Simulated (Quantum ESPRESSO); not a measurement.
Consider LiLuO2 (R-3m).

```xyz
4
Lattice="1.6369 0.9451 5.0325 -1.6369 0.9451 5.0325 0.0000 -1.8901 5.0325" Properties=species:S:1:pos:R:3 pbc="T T T"
Lu    0.0000    0.0000    7.5488
O     0.0000    0.0000   11.4155
O     0.0000    0.0000    3.6821
Li    0.0000    0.0000    0.0000
```

Absorber: atom 2, with 3 Lu at 2.22 Å and 3 Li at 2.32 Å (distorted octahedral, site symmetry 3m). Method: Quantum ESPRESSO XSpectra, LDA, full core hole (charged cell), 16-atom cell with 6.3 Å between holes, 4×4×4 k points, dipole transitions, Lorentzian half width 0.3 eV up to 4 eV, rising linearly to 2.5 eV at 25 eV (counted from xe0, 2.2 eV below the zero used here), without spin-orbit coupling.

Question: Where do the maxima of the O K edge fall?

Main maxima up to 24 eV above the zero (height): 0.9 eV (1.72), 2.6 eV (2.19) and 6.6 eV (1.88). A K edge sees empty p states on the absorber. The total-energy difference plus the lowest empty eigenvalue puts the zero at 535.68 eV. One term is added: -8.83 eV, since the hole is spin-paired here and a spin-polarised one costs that much less in the free atom (computed apart). The photon energy is then 526.85 eV. The functional and the charged cell's background leave an error in such absolute values: in the free atom LDA prices this hole 4.1 eV below PBE (computed apart), and PBE is itself good to a few eV.

The O K spectrum (energy from the lowest empty level; intensity scaled to a mean of 1 over the first 20 eV; the points at xe0, where the cut of filled states can leave a spike, are interpolated; polarised curves are means over the symmetry-equivalent atoms):

```
E (eV)  isotropic  ε ⊥ c  ε ∥ c
  -2.0       0.06   0.06   0.07
  -1.0       0.12   0.11   0.15
   0.0       0.51   0.38   0.77
   1.0       1.65   1.50   1.95
   2.0       1.73   1.84   1.52
   3.0       1.92   2.01   1.75
   4.0       1.07   1.08   1.06
   5.0       1.13   1.19   1.02
   6.0       1.73   1.91   1.37
   7.0       1.82   1.84   1.80
   8.0       1.39   1.39   1.38
   9.0       1.13   1.09   1.19
  10.0       0.84   0.81   0.91
  11.0       0.63   0.58   0.73
  12.0       0.52   0.48   0.60
  13.0       0.47   0.46   0.50
  14.0       0.47   0.48   0.45
  15.0       0.48   0.49   0.45
  16.0       0.49   0.51   0.47
  17.0       0.52   0.54   0.49
  18.0       0.58   0.61   0.52
  19.0       0.65   0.68   0.58
  20.0       0.73   0.75   0.68
  21.0       0.80   0.81   0.77
  22.0       0.85   0.86   0.84
  23.0       0.90   0.90   0.88
  24.0       0.93   0.94   0.90
  25.0       0.94   0.96   0.90
  26.0       0.89   0.90   0.89
  27.0       0.81   0.78   0.85
  28.0       0.71   0.68   0.79
  29.0       0.64   0.60   0.71
  30.0       0.58   0.55   0.64
  31.0       0.54   0.52   0.58
  32.0       0.52   0.51   0.54
```

Lanthanide 4f electrons are frozen in the core. The holes are only 6.3 Å apart, so the shape is probably not converged with cell size; no larger cell was run here. The structure is a computed Materials Project entry and may be a hypothetical form.

Run times and hardware (LDA, LiLuO2, cutoff 50 Ry), on shared hosts:

| program | run | atoms | k-mesh | core hole | hardware | wall time |
| --- | --- | --- | --- | --- | --- | --- |
| Quantum ESPRESSO's pw.x | SCF | 4 | 10×10×10 | – | 4 MPI ranks of AMD EPYC 9R45 (Zen 5) | 51 s |
| Quantum ESPRESSO's pw.x | SCF | 16 | 4×4×4 | FCH | 4 MPI ranks of AMD EPYC 9R45 (Zen 5) | 89 s |
| Quantum ESPRESSO's xspectra.x | a stored spectrum broadened anew | 16 | 4×4×4 | FCH | 1 thread of AMD EPYC 9R45 (Zen 5) | 2.2 s |

Each time is that of one step. Some steps read the files of earlier runs, which need not all be listed here.

[Banner, clock and machine lines of the logs are left out without a mark of their own.]

[Logs are printed without paths, hosts, clocks, repeated set-up lines and the standing remarks that a program may print on its own settings, such as how far it seeks lower states.]

[Hosts, paths, dates, database ids (printed as entryN), source tags and the programs' standing remarks are cut or masked in the printed files.]

[Lists of maxima count a maximum above −3 eV only where it reaches 4 % of the highest in the window and stands out from its surroundings by 2 % of it (1.5 % where it reaches 55 %); shoulders and weaker maxima are passed over, and of the rest the first, up to two pre-edge ones and the few strongest are named.]

[This study's Quantum ESPRESSO runs used version 7.5.]
